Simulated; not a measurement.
**Sensitivity of the G0W0 gap of ZnIn2S4 (Fd-3m)**

A base run on ZnIn2S4 (Fd-3m), then changed inputs.

Main program and level: unnamed code; G0W0 on LDA, plane waves, PAW.

## Step 1: The starting structure

It takes space group Fd-3m (No. 227, cubic). The conventional cell has a = 10.590 Å, b = 10.590 Å, c = 10.590 Å, α = 90.00°, β = 90.00°, γ = 90.00°. Nearest to Zn lie 4 S at 2.37 Å. Nearest to In lie 6 S at 2.61 Å. Nearest to S lie 1 Zn at 2.37 Å and 3 In at 2.61 Å. Farther neighbours and most contacts between anions are not listed.

Geometry: measured cell, ions relaxed with LDA. The runs that relaxed it are not among those shown. The default PAW set here is soft_2. Its files were made with PBE.

## Step 2: The base run: 2×2×2 mesh, 999 empty bands, screening to 130 eV, plasmon pole

G0W0 replaces the xc potential by the self-energy, built once from these orbitals. Only a window of levels is corrected, while the sums run over the empty bands that the input names.

Contents of input.yaml:

```yaml
crystal:
  lattice:
    - [0.0, 5.295, 5.295]
    - [5.295, 0.0, 5.295]
    - [5.295, 5.295, 0.0]
  atoms:
    - { symbol: Zn, position: [0.5, 0.5, 0.5] }
    - { symbol: Zn, position: [0.75, 0.75, 0.75] }
    - { symbol: In, position: [0.125, 0.125, 0.125] }
    - { symbol: In, position: [0.625, 0.125, 0.125] }
    - { symbol: In, position: [0.125, 0.125, 0.625] }
    - { symbol: In, position: [0.125, 0.625, 0.125] }
    - { symbol: S, position: [0.3710358026, 0.3710358026, 0.3710358026] }
    - { symbol: S, position: [0.3631074077, 0.8789641974, 0.8789641974] }
    - { symbol: S, position: [0.3710358026, 0.3710358026, 0.8868925923] }
    - { symbol: S, position: [0.8789641974, 0.3631074077, 0.8789641974] }
    - { symbol: S, position: [0.8868925923, 0.3710358026, 0.3710358026] }
    - { symbol: S, position: [0.8789641974, 0.8789641974, 0.8789641974] }
    - { symbol: S, position: [0.3710358026, 0.8868925923, 0.3710358026] }
    - { symbol: S, position: [0.8789641974, 0.8789641974, 0.3631074077] }
kpoints:
  mp_grid: { grid: [2, 2, 2] }
hamiltonian:
  xc: lda
scf:
  occupations: { method: fixed }
gw:
  n_empty_bands: 999
  ecut_chi: 130.0
  qp_bands: [v4, c4]
  qp_kpoints: band_edges
  screening: { model: godby_needs }
```

The run is started by

```sh
$ dft run input.yaml --threads 3 --pin off --max-ram 92160MiB --backend cuda --events-out ev --progress --plain --runs-dir out --devices 1 --max-vram 13GiB
```

Numbers of over 12 decimals in the logs are rounded to 6 here.

Output:

```text
GPUs: using 1 of 1 available (devices: 1).
Engine: dft, x86_64-unknown-linux-gnu
Pseudopotentials: kind: paw
Pseudopotential: Zn, paw, valence charge 12, recommended cutoff 420 eV (normal), Zn.paw
Pseudopotential: In, paw, valence charge 13, recommended cutoff 420 eV (normal), In.paw
Pseudopotential: S, paw, valence charge 6, recommended cutoff 420 eV (normal), S.paw
Functional definition: SPW92
  exchange = slater_x
  correlation = pw_c
device memory: the entry about to start is reckoned to put 4.5 GiB on a device that reports 60.7 GiB free (of which the cap on the GPU budget leaves the run 13.0 GiB)
GPU FFT provider: cuFFT
GPU libraries: cuBLAS 13.8.2, cuFFT 12.4.0, cuSOLVER 12.3.4
Crystal: 14 atoms, lattice volume = 296.912 Å³
Basis set: ecut = 420 eV, 5817 PW (Γ)
Bands: 76, of which v1, the nominal top of the filled ones, is band 62 counted from 1 (61 counted from 0)
Symmetry: 48 space group operations
Space group: Fd-3m (ITA 227), of the structure as read, at distance tolerance 6.7e-5 Å
k-points: 3 of 8
Non-local potential: Zn, projectors of the file, l = 0: 2, l = 1: 2, l = 2: 3, l = 3: 1
Non-local potential: In, projectors of the file, l = 0: 2, l = 1: 2, l = 2: 2, l = 3: 2
Non-local potential: S, projectors of the file, l = 0: 2, l = 1: 2, l = 2: 2
PAW form: soft (Blöchl's): semilocal exchange-correlation on the pseudo side does not see the compensation charge
PAW frozen core: Zn, regenerated for the run's functional, and the local potential with it (the file was generated under x = pbe(κ = 0.804, μ = 0.219515), c = pbe(β = 0.066725))
PAW frozen core: In, regenerated for the run's functional, and the local potential with it (the file was generated under x = pbe(κ = 0.804, μ = 0.219515), c = pbe(β = 0.066725))
PAW frozen core: S, regenerated for the run's functional, and the local potential with it (the file was generated under x = pbe(κ = 0.804, μ = 0.219515), c = pbe(β = 0.066725))
PAW one-centre angular grid: Zn, 590 points (default); XC on 64 Gauss nodes
PAW one-centre angular grid: In, 590 points (default); XC on 64 Gauss nodes
PAW one-centre angular grid: S, 110 points (default); XC on 64 Gauss nodes
Initial density: superposition of atomic densities (neutral atoms: chi_scale 0, normalization atom), corrected by the library's trained network
Initial wavefunctions: pseudopotential atomic-orbital guess
GPU buffer pool allocated for 157464 grid points (all kernels)
GPU transforms: local potential and band sums: pruned to the plane-wave sphere, on 50×54×54
Functional: x = slater, c = lda
SCF iter   1: F=—  HF=-35285.963482 eV  |F-HF|=—  |Δ(HF+E_count)|=         —  Δρ=7.25e-3  dr2=1.11e-1  ethr=1.77e-3  ⟨swp⟩=4.7  Hψ=743  notcnv=0  defer=31
[...]
NSCF: frozen V_eff on 1 k-points
device memory: the entry about to start is reckoned to put 1.4 GiB on a device that reports 64.4 GiB free (of which the cap on the GPU budget leaves the run 13.0 GiB)
NSCF: frozen V_eff on 1 k-points
SCF converged after 8 iterations
Free energy (F): -35285.924213 eV
Harris-Foulkes:  -35285.924213 eV  (|F-HF|=6.40e-10)
Internal energy: -35285.924213 eV  (E = F + TS)
E sigma→0 (E₀):  -35285.924213 eV
Fermi energy:    6.455378 eV
--- Per-component energies (eV) ---
  E_band       = -170.782684
  E_kinetic    = 2102.892996
  E_local      = -9932.441850  (includes V_loc(G=0)·N_el)
  E_nonlocal   = 2959.179957
  E_hartree    = 3993.345140
  E_xc         = -1891.249359
  E_vxc        = -1209.375289  (∫ρ·V_xc dr)
  E_paw        = -24140.521458  (= ΣΔE_a)
  E_vpaw       = -2077.733710  (= ΣTr[D̂ρ^β])
  E_aug_tail   = -0.000599  (compensation charges beyond the density's cutoff)
  E_ewald      = -8382.607051
  E_core_change = 5.478008  (= ΣΔE_core)
  E_smearing   = -0.000000  (= −TS)
  E_closure    = 0.000000  (closes the sum)
  Σ components = -35285.924213   (vs F -35285.924213, Δ=0.00e0)
--- Band table (eV) ---
  k-point 0: bands = [... 58 lower, 6.3725, 6.3858, 6.3858, 6.3858, 7.5790, 7.9954, 7.9954, 7.9954, ... 10 higher]
  k-point 1: bands = [... 58 lower, 6.0115, 6.0115, 6.4554, 6.4554, 8.8436, 9.2544, 9.2544, 9.5717, ... 10 higher]
  k-point 2: bands = [... 58 lower, 5.9285, 5.9285, 6.3404, 6.3404, 9.6015, 9.6015, 9.9439, 9.9439, ... 10 higher]
--- G₀W₀: ω_p = 23.9968 eV, 8 q-points, 999 empty bands' worth ---
  eigenvalues of the whole cell's RPA ε∞ on this k-mesh (on a slab, of 1 + 4πα/V) = 13.0454, 13.0454, 13.0454; static W/v taken at q = 0 is 0.076655
  GN-PPA: 2442618/7888453 pairs with Re ω̃² < 0 across q-mesh
  bands read: the sum over 1061 bands ends inside a degenerate multiplet in 1 slot, whose members it reads at an even weight; the widest, k=2: bands 1061 to 1062 (counted from 1) at 1/2 each
  gw.qp_kpoints: band_edges: 3 of 3 stored k-points solved, in 1 pass; an edge of the gap read off the rows below is read off those points alone
    ik  band        ε_KS         Σx   Σc(E_QP)       V_xc       Z   E_QP_lin       E_QP  E_QP is
     0    59      6.3725   -19.5638     2.3031   -16.8360  0.7664     5.9465     5.9478  root
     0    60      6.3858   -18.9178     2.2468   -16.2531  0.7659     5.9668     5.9681  root
     0    61      6.3858   -18.9178     2.2468   -16.2531  0.7659     5.9668     5.9681  root
     0    62      6.3858   -18.9178     2.2468   -16.2531  0.7659     5.9668     5.9681  root
     0    63      7.5790   -11.1018    -4.1165   -15.8650  0.7984     8.2280     8.2257  root
     0    64      7.9954    -9.8867    -3.6424   -13.9809  0.7995     8.4482     8.4472  root
     0    65      7.9954    -9.8867    -3.6424   -13.9809  0.7995     8.4482     8.4472  root
     0    66      7.9954    -9.8867    -3.6424   -13.9809  0.7995     8.4482     8.4472  root
[...]
2    63      9.6015   -10.9593    -4.1490   -15.7304  0.7908    10.2264    10.2236  root
     2    64      9.6015   -10.9593    -4.1490   -15.7304  0.7908    10.2264    10.2236  root
     2    65      9.9439   -10.9879    -4.2019   -15.8316  0.7868    10.5887    10.5856  root
     2    66      9.9439   -10.9879    -4.2019   -15.8316  0.7868    10.5887    10.5856  root
```

The job ended after 19 s (1 × NVIDIA H100 80GB HBM3 (shared by 6 runs) with 3 threads of AMD EPYC 7R13 (Zen 3), shared host; peak memory 2.6 GiB; 28 s of CPU time).

This step gave:

| Item | Value |
| --- | --- |
| bands summed | 1061 |
| plasmon-pole fit frequency | 24.00 eV |
| RPA ε∞ on this mesh (eigenvalues) | 13.05, 13.05, 13.05 |
| plane waves in the screening matrix | 965 |
| q-points in the mesh | 8 |
| G0W0 gap on the mesh | 2.183 eV |
| k of the valence top | 0, 0, -0.5 |
| k of the conduction bottom | 0, 0, 0 |
| starting gap on the mesh | 1.124 eV |
| Z at the valence top | 0.7669 |
| Z at the conduction bottom | 0.7984 |
| least direct G0W0 gap on the computed points | 2.258 eV |

The gap on the mesh goes from 1.12 eV to 2.18 eV, a correction of +1.06 eV. Between the two edge states, bare exchange in place of the xc potential would open the gap by 7.44 eV, and correlation takes back 6.38 eV.

## Step 3: Variant: plasmon pole at a typed frequency

input.yaml, as its differences from that of step 2:

```diff
@@ -27,4 +27,4 @@
 gw:
-  n_empty_bands: 999
-  ecut_chi: 130.0
+  n_empty_bands: 674
+  ecut_chi: 100
   qp_bands: [v4, c4]
@@ -32 +32,2 @@
   screening: { model: godby_needs }
+  plasmon_pole_fit_frequency: 40
```

Output:

```text
GPUs: using 1 of 1 available (devices: 1).
[...]
GPU FFT provider: cuFFT
GPU libraries: cuBLAS 13.8.2, cuFFT 12.4.0, cuSOLVER 12.3.4
Crystal: 14 atoms, lattice volume = 296.912 Å³
Basis set: ecut = 420 eV, 5817 PW (Γ)
Bands: 76, of which v1, the nominal top of the filled ones, is band 62 counted from 1 (61 counted from 0)
Symmetry: 48 space group operations
[...]
k-points: 3 of 8
[...]
GPU buffer pool allocated for 157464 grid points (all kernels)
[...]
SCF iter   1: F=—  HF=-35285.963482 eV  |F-HF|=—  |Δ(HF+E_count)|=         —  Δρ=7.25e-3  dr2=1.11e-1  ethr=1.77e-3  ⟨swp⟩=4.7  Hψ=743  notcnv=0  defer=31
[...]
SCF iter   8: F=-35285.924213 eV  HF=-35285.924213 eV  |F-HF|=6.40e-10  |Δ(HF+E_count)|=   2.97e-8  Δρ=1.19e-6  dr2=6.97e-9  ethr=8.06e-11  ⟨swp⟩=10.3  Hψ=836  notcnv=0
SCF 1 converged in 8 iterations: F = -35285.924213 eV  dr2 = 6.97e-9
[...]
NSCF: frozen V_eff on 3 k-points
[...]
G₀W₀ screening: q 1/3
[... further progress lines ...]
[...]
SCF converged after 8 iterations
Free energy (F): -35285.924213 eV
[...]
Internal energy: -35285.924213 eV  (E = F + TS)
E sigma→0 (E₀):  -35285.924213 eV
Fermi energy:    6.455378 eV
[...]
--- Band table (eV) ---
  k-point 0: bands = [... 58 lower, 6.3725, 6.3858, 6.3858, 6.3858, 7.5790, 7.9954, 7.9954, 7.9954, ... 10 higher]
  k-point 1: bands = [... 58 lower, 6.0115, 6.0115, 6.4554, 6.4554, 8.8436, 9.2544, 9.2544, 9.5717, ... 10 higher]
  k-point 2: bands = [... 58 lower, 5.9285, 5.9285, 6.3404, 6.3404, 9.6015, 9.6015, 9.9439, 9.9439, ... 10 higher]
--- G₀W₀: ω_p = 40.0000 eV, 8 q-points, 674 empty bands' worth ---
[...]
GN-PPA: 1087982/3553033 pairs with Re ω̃² < 0 across q-mesh
[...]
0    59      6.3725   -19.5638     2.3602   -16.8360  0.7756     6.0039     6.0049  root
     0    60      6.3858   -18.9178     2.3067   -16.2531  0.7761     6.0273     6.0279  root
     0    61      6.3858   -18.9178     2.3067   -16.2531  0.7761     6.0273     6.0279  root
     0    62      6.3858   -18.9178     2.3067   -16.2531  0.7761     6.0273     6.0279  root
     0    63      7.5790   -11.1018    -4.0549   -15.8650  0.8112     8.2894     8.2874  root
     0    64      7.9954    -9.8867    -3.6337   -13.9809  0.8128     8.4566     8.4559  root
     0    65      7.9954    -9.8867    -3.6337   -13.9809  0.8128     8.4566     8.4559  root
     0    66      7.9954    -9.8867    -3.6337   -13.9809  0.8128     8.4566     8.4559  root
[...]
2    63      9.6015   -10.9593    -4.0904   -15.7304  0.8045    10.2842    10.2822  root
     2    64      9.6015   -10.9593    -4.0904   -15.7304  0.8045    10.2842    10.2822  root
     2    65      9.9439   -10.9879    -4.1359   -15.8316  0.8003    10.6538    10.6516  root
     2    66      9.9439   -10.9879    -4.1359   -15.8316  0.8003    10.6538    10.6516  root
```

Elapsed: 14 s, on 1 × NVIDIA H100 80GB HBM3 (shared by 6 runs) with 3 threads; peak memory 1.9 GiB; 18 s of CPU time.

The G0W0 gap on the mesh is 2.188 eV.

Against the base:

```csv
setting,base,variant
empty bands,999,674
screening cutoff (eV),130.0,100
plasmon pole fit frequency,-,40
```

```csv
quantity,variant,base
starting gap on the mesh,1.124,1.124
G0W0 gap on the mesh,2.188,2.183
least direct G0W0 gap on the computed points,2.259,2.258
Z at the valence top,0.777,0.767
Z at the conduction bottom,0.811,0.798
```

## Step 4: Outcome

* base: 2.18 eV, 19 s
* plasmon pole at a typed frequency: 2.19 eV, 14 s

Plasmon pole at a typed frequency: the gap moves by +0.01 eV. The variant differs from the base in empty bands, screening cutoff and plasmon pole fit frequency together, so the change can't be laid to one of them. All runs here use a coarse mesh and modest cutoffs; they test settings and are not final values. The 2×2×2 mesh is coarse for this cell (its supercell is 15 Å along the shortest edge). The RPA ε∞ on it, from the LDA start, is 13.05; such meshes misread the long-range screening, most where the gap is narrow. The many-body steps are scalar-relativistic: spin-orbit coupling is not in them.

[Paths, hosts, dates, memory and timing lines, banners, echoed tables and standing remarks are left out of the program output.]

[Logs are printed without paths, hosts, clocks, repeated set-up lines and the standing remarks that a program may print on its own settings, such as how far it seeks lower states.]

[Runs of the session that timed out or met a known fault of the program may be left out.]

[Cells called generated may have been cut or substituted from an entry of the Crystallography Open Database or the Materials Project.]

[Hosts, paths, dates, database ids (printed as entryN), source tags and the programs' standing remarks are cut or masked in the printed files.]
